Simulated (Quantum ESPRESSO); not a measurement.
**Bands by layer and vacuum level of the (001) face of hcp Mg (5-atom slab)**

How far below the vacuum do the levels of the (001) face of hcp Mg (5-atom slab) lie, and where along the normal do they sit?

What experiments report for this system:
- Work function, clean Mg(0001) work function: 3.84 eV (clean Mg surface, quoted literature value; literature value quoted for comparison; surface orientation of the measured sample not stated explicitly). Quoted in “O adsorption and incipient oxidation of the Mg(0001) surface”, 2003, arxiv:cond-mat/0307038.
- Relaxation, expansion of first interlayer distance relative to bulk spacing: 1.7 % (clean Mg(0001), quoted literature value; literature value quoted for comparison; temperature not stated). Quoted in “O adsorption and incipient oxidation of the Mg(0001) surface”, 2003, arxiv:cond-mat/0307038.

Method: DFT, PBEsol, plane waves, ultrasoft GBRV pseudopotentials, scalar-relativistic, in Quantum ESPRESSO 7.5.

### Step 1. The structure

The cell holds 5 atoms: 5 Mg. Cell: a = 3.209 Å, b = 3.209 Å, c = 24.423 Å, α = 90.0°, β = 90.0°, γ = 60.0°. It derives from Mg. How the cell was made: stoichiometric; both faces alike; layers: 5. Regions: L1, 1 atom (1 Mg); L2, 1 atom (1 Mg); L3, 1 atom (1 Mg); rest, 2 atoms (2 Mg). Vacuum lies along c.

Coordinates:

```cif
data_structure
_symmetry_space_group_name_H-M 'P 1'
_symmetry_Int_Tables_number 1
_cell_length_a 3.2090
_cell_length_b 3.2090
_cell_length_c 24.4228
_cell_angle_alpha 90.000
_cell_angle_beta 90.000
_cell_angle_gamma 60.000
_cell_volume 217.80
loop_
_atom_site_label
_atom_site_type_symbol
_atom_site_fract_x
_atom_site_fract_y
_atom_site_fract_z
_atom_site_occupancy
Mg1 Mg 0.00000 0.00000 0.71338 1
Mg2 Mg 0.66667 0.66667 0.60669 1
Mg3 Mg 0.00000 0.00000 0.50000 1
Mg4 Mg 0.66667 0.66667 0.39331 1
Mg5 Mg 0.00000 0.00000 0.28662 1
```

### Step 2. Relaxation

Levels and vacuum steps follow bond lengths, so the atoms are relaxed first. 1 atoms are held to stand for the bulk.

relax.in

```
&control
  calculation = 'relax'
  prefix = 'pes'
  outdir = './tmp'
  pseudo_dir = './pp'
  tprnfor = .true.
  nstep = 45
  forc_conv_thr = 0.00117
/
&system
  ibrav = 0
  nat = 5
  ntyp = 1
  ecutwfc = 40.0
  ecutrho = 200.0
  occupations = 'smearing'
  nbnd = 33
  smearing = 'fd'
  degauss = 0.00367
/
&electrons
  conv_thr = 3e-08
  mixing_beta = 0.3
  electron_maxstep = 120
  mixing_mode = 'local-TF'
/
&ions
/
ATOMIC_SPECIES
Mg 24.3050 mg_pbesol_v1.4.uspp.F.UPF
CELL_PARAMETERS angstrom
 3.209000000 0.000000000 0.000000000
 1.604500000 2.779075521 0.000000000
 0.000000000 0.000000000 24.422832000
ATOMIC_POSITIONS crystal
Mg 0.000000000 0.000000000 0.713382952
Mg 0.666666667 0.666666667 0.606691476
Mg 0.000000000 0.000000000 0.500000000 0 0 0
Mg 0.666666667 0.666666667 0.393308524
Mg 0.000000000 0.000000000 0.286617048
K_POINTS automatic
12 12 1 0 0 0
```

Command:

```sh
OMP_NUM_THREADS=1 mpirun -n 4 pw.x -nk 4 -in relax.in > relax.out
```

Log:

```text
Program PWSCF v.7.5 starts

     This program is part of the open-source Quantum ESPRESSO suite
     for quantum simulation of materials; please cite
         "P. Giannozzi et al., J. Phys.:Condens. Matter 21 395502 (2009);
         "P. Giannozzi et al., J. Phys.:Condens. Matter 29 465901 (2017);
         "P. Giannozzi et al., J. Chem. Phys. 152 154105 (2020);
          URL
     in publications or presentations arising from this work. More details at

     Parallel version (MPI & OpenMP), running on       4 processor cores
     Number of MPI processes:                 4
     Threads/MPI process:                     1

     MPI processes distributed on     1 nodes
     471683 MiB available memory on the printing compute node when the environment starts

     Current dimensions of program PWSCF are:
     Max number of different atomic species (ntypx) = 10
     Max number of k-points (npk) =  40000
     Max angular momentum in pseudopotentials (lmaxx) =  4
     Message from routine setup:
     using ibrav=0 with symmetry is DISCOURAGED, use correct ibrav instead

     K-points division:     npool     =       4
     Subspace diagonalization in iterative solution of the eigenvalue problem:
     a serial algorithm will be used

     G-vector sticks info
     --------------------
     sticks:   dense  smooth     PW     G-vecs:    dense   smooth      PW
     Sum         511     409    121                70305    50129    8865

     Using Slab Decomposition

     bravais-lattice index     =            0
     lattice parameter (alat)  =       6.0641  a.u.
     unit-cell volume          =    1469.8150 (a.u.)^3
     number of atoms/cell      =            5
     number of atomic types    =            1
     number of electrons       =        50.00
     number of Kohn-Sham states=           33
     kinetic-energy cutoff     =      40.0000  Ry
     charge density cutoff     =     200.0000  Ry
     scf convergence threshold =      3.0E-08
     mixing beta               =       0.3000
     number of iterations used =            8  local-TF  mixing
     energy convergence thresh.=      1.0E-04
     force convergence thresh. =      1.2E-03
     Exchange-correlation= SLA  PW   PSX  PSC
                           (   1   4  10   8   0   0   0)
     nstep                     =           45

     celldm(1)=   6.064131  celldm(2)=   0.000000  celldm(3)=   0.000000
     celldm(4)=   0.000000  celldm(5)=   0.000000  celldm(6)=   0.000000

     crystal axes: (cart. coord. in units of alat)
               a(1) = (   1.000000   0.000000   0.000000 )
               a(2) = (   0.500000   0.866025   0.000000 )
               a(3) = (   0.000000   0.000000   7.610730 )

     reciprocal axes: (cart. coord. in units 2 pi/alat)
               b(1) = (  1.000000 -0.577350  0.000000 )
               b(2) = (  0.000000  1.154701  0.000000 )
               b(3) = (  0.000000  0.000000  0.131393 )

     PseudoPot. # 1 for Mg read from file:
     ./pp/mg_pbesol_v1.4.uspp.F.UPF
     Pseudo is Ultrasoft, Zval = 10.0
     Generated by new atomic code, or converted to UPF format
     Using radial grid of  821 points,  7 beta functions with:
                l(1) =   0
                l(2) =   0
                l(3) =   0
                l(4) =   1
                l(5) =   1
                l(6) =   2
                l(7) =   2
     Q(r) pseudized with  8 coefficients,  rinner =    1.200   1.200   1.200
                                                       1.200   1.200

     atomic species   valence    mass     pseudopotential
     Mg               10.00    24.30500     Mg( 1.00)

     12 Sym. Ops. (no inversion) found

   Cartesian axes

     site n.     atom                  positions (alat units)
         1        Mg     tau(   1) = (   0.0000000   0.0000000   5.4293649  )
         2        Mg     tau(   2) = (   1.0000000   0.5773503   4.6173649  )
         3        Mg     tau(   3) = (   0.0000000   0.0000000   3.8053649  )
         4        Mg     tau(   4) = (   1.0000000   0.5773503   2.9933649  )
         5        Mg     tau(   5) = (   0.0000000   0.0000000   2.1813649  )

     number of k points=    19  Fermi-Dirac smearing, width (Ry)=  0.0037
                       cart. coord. in units 2pi/alat
        k(    1) = (   0.0000000   0.0000000   0.0000000), wk =   0.0138889
        k(    2) = (   0.0000000   0.0962250   0.0000000), wk =   0.0833333
        k(    3) = (   0.0000000   0.1924501   0.0000000), wk =   0.0833333
        k(    4) = (   0.0000000   0.2886751   0.0000000), wk =   0.0833333
        k(    5) = (   0.0000000   0.3849002   0.0000000), wk =   0.0833333
        k(    6) = (   0.0000000   0.4811252   0.0000000), wk =   0.0833333
        k(    7) = (   0.0000000  -0.5773503   0.0000000), wk =   0.0416667
        k(    8) = (   0.0833333   0.1443376   0.0000000), wk =   0.0833333
        k(    9) = (   0.0833333   0.2405626   0.0000000), wk =   0.1666667
        k(   10) = (   0.0833333   0.3367877   0.0000000), wk =   0.1666667
        k(   11) = (   0.0833333   0.4330127   0.0000000), wk =   0.1666667
        k(   12) = (   0.0833333  -0.6254628   0.0000000), wk =   0.1666667
        k(   13) = (   0.1666667   0.2886751   0.0000000), wk =   0.0833333
        k(   14) = (   0.1666667   0.3849002   0.0000000), wk =   0.1666667
        k(   15) = (   0.1666667  -0.6735753   0.0000000), wk =   0.1666667
        k(   16) = (   0.1666667  -0.5773503   0.0000000), wk =   0.0833333
        k(   17) = (   0.2500000  -0.7216878   0.0000000), wk =   0.0833333
        k(   18) = (   0.2500000  -0.6254628   0.0000000), wk =   0.1666667
        k(   19) = (   0.3333333  -0.5773503   0.0000000), wk =   0.0277778

     Dense  grid:    70305 G-vectors     FFT dimensions: (  27,  27, 216)

     Smooth grid:    50129 G-vectors     FFT dimensions: (  25,  25, 192)

     Estimated max dynamical RAM per process >     128.50 MB

     Estimated total dynamical RAM >     462.51 MB

     Initial potential from superposition of free atoms

     starting charge      48.4989, renormalised to      50.0000

     negative rho (up, down):  5.232E-04 0.000E+00
     Starting wfcs are   25 randomized atomic wfcs +    8 random wfcs

     total cpu time spent up to now is        0.7 secs

     per-process dynamical memory:    66.0 Mb

     Self-consistent Calculation

     iteration #  1     ecut=    40.00 Ry     beta= 0.30
     Davidson diagonalization with overlap
     ethr =  1.00E-02,  avg # of iterations =  8.2

     negative rho (up, down):  1.834E-04 0.000E+00

     total cpu time spent up to now is        3.1 secs

[...]
new trust radius        =       0.0090844801 bohr
     new conv_thr            =       0.0000000003 Ry

ATOMIC_POSITIONS (crystal)
Mg               0.0000000000       -0.0000000000        0.7134928341
Mg               0.6666666670        0.6666666670        0.6061645910
Mg               0.0000000000        0.0000000000        0.5000000000    0   0   0
Mg               0.6666666670        0.6666666670        0.3938354090
Mg               0.0000000000       -0.0000000000        0.2865071659

     XML data file
     NEW-OLD atomic charge density approx. for the potential

[...]
per-process dynamical memory:    68.9 Mb

     Self-consistent Calculation

[...]
total energy              =    -625.53317874 Ry
[...]
iteration #  2     ecut=    40.00 Ry     beta= 0.30
     Davidson diagonalization with overlap
     ethr =  4.31E-07,  avg # of iterations =  1.0

     negative rho (up, down):  2.028E-05 0.000E+00

     total cpu time spent up to now is       72.9 secs

     total energy              =    -625.53316472 Ry
     estimated scf accuracy    <       0.00012020 Ry

     iteration #  3     ecut=    40.00 Ry     beta= 0.30
     Davidson diagonalization with overlap
     ethr =  2.40E-07,  avg # of iterations =  1.0

     negative rho (up, down):  2.029E-05 0.000E+00

     total cpu time spent up to now is       74.3 secs

     total energy              =    -625.53317200 Ry
     estimated scf accuracy    <       0.00000066 Ry

     iteration #  4     ecut=    40.00 Ry     beta= 0.30
     Davidson diagonalization with overlap
     ethr =  1.32E-09,  avg # of iterations =  1.9

     negative rho (up, down):  2.168E-05 0.000E+00

     total cpu time spent up to now is       75.8 secs

     total energy              =    -625.53317178 Ry
     estimated scf accuracy    <       0.00000044 Ry

     iteration #  5     ecut=    40.00 Ry     beta= 0.30
     Davidson diagonalization with overlap
     ethr =  8.78E-10,  avg # of iterations =  2.0

     negative rho (up, down):  2.255E-05 0.000E+00

     total cpu time spent up to now is       77.4 secs

     total energy              =    -625.53317183 Ry
     estimated scf accuracy    <       0.00000002 Ry

     iteration #  6     ecut=    40.00 Ry     beta= 0.30
     Davidson diagonalization with overlap
     ethr =  4.77E-11,  avg # of iterations =  1.5

     negative rho (up, down):  2.439E-05 0.000E+00

     total cpu time spent up to now is       78.9 secs

     total energy              =    -625.53317182 Ry
     estimated scf accuracy    <       0.00000001 Ry

     iteration #  7     ecut=    40.00 Ry     beta= 0.30
     Davidson diagonalization with overlap
     ethr =  2.91E-11,  avg # of iterations =  1.8

     negative rho (up, down):  2.523E-05 0.000E+00

     total cpu time spent up to now is       80.4 secs

     total energy              =    -625.53317183 Ry
     estimated scf accuracy    <          2.8E-09 Ry

     iteration #  8     ecut=    40.00 Ry     beta= 0.30
     Davidson diagonalization with overlap
     ethr =  5.54E-12,  avg # of iterations =  1.9

     negative rho (up, down):  2.652E-05 0.000E+00

     total cpu time spent up to now is       81.9 secs

     total energy              =    -625.53317182 Ry
     estimated scf accuracy    <          1.3E-09 Ry

     iteration #  9     ecut=    40.00 Ry     beta= 0.30
     Davidson diagonalization with overlap
     ethr =  2.58E-12,  avg # of iterations =  2.2

     negative rho (up, down):  2.673E-05 0.000E+00

     total cpu time spent up to now is       83.2 secs

     End of self-consistent calculation

[...]
k = 0.0000 0.3849 0.0000 (  6284 PWs)   bands (ev):

[...]
k = 0.0000 0.4811 0.0000 (  6294 PWs)   bands (ev):

[...]
k = 0.0000-0.5774 0.0000 (  6300 PWs)   bands (ev):

[...]
k = 0.0833 0.1443 0.0000 (  6248 PWs)   bands (ev):

[...]
k = 0.0833 0.2406 0.0000 (  6259 PWs)   bands (ev):

[...]
k = 0.0833 0.3368 0.0000 (  6255 PWs)   bands (ev):

[...]
k = 0.0833 0.4330 0.0000 (  6272 PWs)   bands (ev):

[...]
k = 0.0833-0.6255 0.0000 (  6280 PWs)   bands (ev):

[...]
5.6418

          k = 0.1667 0.2887 0.0000 (  6260 PWs)   bands (ev):

[...]
6.0651

          k = 0.1667 0.3849 0.0000 (  6283 PWs)   bands (ev):

[...]
5.5887

          k = 0.1667-0.6736 0.0000 (  6307 PWs)   bands (ev):

[...]
5.1970

          k = 0.1667-0.5774 0.0000 (  6304 PWs)   bands (ev):

[...]
4.9627

          k = 0.2500-0.7217 0.0000 (  6338 PWs)   bands (ev):

[...]
5.1163

          k = 0.2500-0.6255 0.0000 (  6332 PWs)   bands (ev):

   -74.8218 -74.8218 -74.5858 -74.5858 -74.5267 -41.8002 -41.8002 -41.7780
   -41.7780 -41.7717 -41.7717 -41.5541 -41.5537 -41.5499 -41.5493 -41.5474
   -41.5473 -41.4946 -41.4894 -41.4884  -0.6941  -0.1898   0.6080   0.8257
     1.1997   1.9338   2.1653   2.2941   2.8154   3.5484   3.6812   3.9473
     4.6596

          k = 0.3333-0.5774 0.0000 (  6312 PWs)   bands (ev):

   -74.8217 -74.8217 -74.5858 -74.5858 -74.5267 -41.8001 -41.8001 -41.7754
   -41.7754 -41.7753 -41.7753 -41.5516 -41.5511 -41.5509 -41.5509 -41.5499
   -41.5491 -41.4922 -41.4917 -41.4893   0.6741   0.6779   0.7188   1.0477
     1.1608   1.2961   1.6216   1.9639   2.8520   3.0540   3.5258   3.6806
     4.4306

     the Fermi energy is     1.0967 ev

!    total energy              =    -625.53317182 Ry
     estimated scf accuracy    <          7.8E-11 Ry
     smearing contrib. (-TS)   =      -0.00175109 Ry
     internal energy E=F+TS    =    -625.53142074 Ry

     The total energy is F=E-TS. E is the sum of the following terms:
     one-electron contribution =   -2240.18248555 Ry
     hartree contribution      =    1100.37240464 Ry
     xc contribution           =     -82.82777350 Ry
     ewald contribution        =     597.10643367 Ry

     convergence has been achieved in   9 iterations

     Forces acting on atoms (cartesian axes, Ry/au):

     atom    1 type  1   force =    -0.00000000    0.00000000   -0.00012346
     atom    2 type  1   force =     0.00000000    0.00000000   -0.00105035
     atom    3 type  1   force =     0.00000000    0.00000000    0.00000000
     atom    4 type  1   force =     0.00000000    0.00000000    0.00105035
     atom    5 type  1   force =     0.00000000   -0.00000000    0.00012346

     Total force =     0.001496     Total SCF correction =     0.000049
     Energy error            =      2.4E-05 Ry
     Gradient error          =      1.1E-03 Ry/Bohr

     bfgs converged in   6 scf cycles and   5 bfgs steps
     (criteria: energy <  1.0E-04 Ry, force <  1.2E-03 Ry/Bohr)

     End of BFGS Geometry Optimization

     Final energy             =    -625.5331718217 Ry

     File ./tmp/pes.bfgs deleted, as requested
Begin final coordinates

ATOMIC_POSITIONS (crystal)
Mg               0.0000000000       -0.0000000000        0.7134928341
Mg               0.6666666670        0.6666666670        0.6061645910
Mg               0.0000000000        0.0000000000        0.5000000000    0   0   0
Mg               0.6666666670        0.6666666670        0.3938354090
Mg               0.0000000000       -0.0000000000        0.2865071659
End final coordinates

     XML data file, charge density, pseudopotentials, collected wavefunctions

     Called by init_run:

     Called by electrons:

     Called by c_bands:

     Called by *egterg:

     Called by h_psi:
                                        0.00s GPU  (     843 calls)

     General routines

     Parallel routines

=------------------------------------------------------------------------------=
   JOB DONE.
=------------------------------------------------------------------------------=
```

It took 84 s on 4 MPI ranks of Arm Neoverse V2, shared host.

Relaxation path:

| step | energy less that of the first step (eV) | largest force (eV/Å) |
| --- | --- | --- |
| 1 | 0.0000 | 0.0629 |
| 2 | -0.0002 | 0.0597 |
| 3 | -0.0003 | 0.0549 |
| 4 | -0.0006 | 0.0486 |
| 5 | -0.0009 | 0.0400 |
| 6 | -0.0012 | 0.0270 |

The atoms that moved most (Å):

| atom | dx | dy | dz | length |
| --- | --- | --- | --- | --- |
| Mg4 | 0.000 | 0.000 | 0.013 | 0.013 |
| Mg2 | 0.000 | 0.000 | -0.013 | 0.013 |

Numbers from this step:

```
free energy  : -8510.8124 eV
Fermi energy : 1.097 eV
```

The relaxation ends 0.2 meV an atom lower, with a reported largest force of 0.027 eV/Å.

(Part 1 of 3 ends here.)

[Logs are printed without paths, hosts, clocks, repeated set-up lines and the standing remarks that a program may print on its own settings, such as how far it seeks lower states.]

[Hosts, paths, dates, database ids (printed as entryN), source tags and the programs' standing remarks are cut or masked in the printed files.]

[Maps of the electrostatic potential energy from the unnamed code leave out the sawtooth potential of an applied field or a dipole correction, so their vacuum need not be flat; work functions include it.]
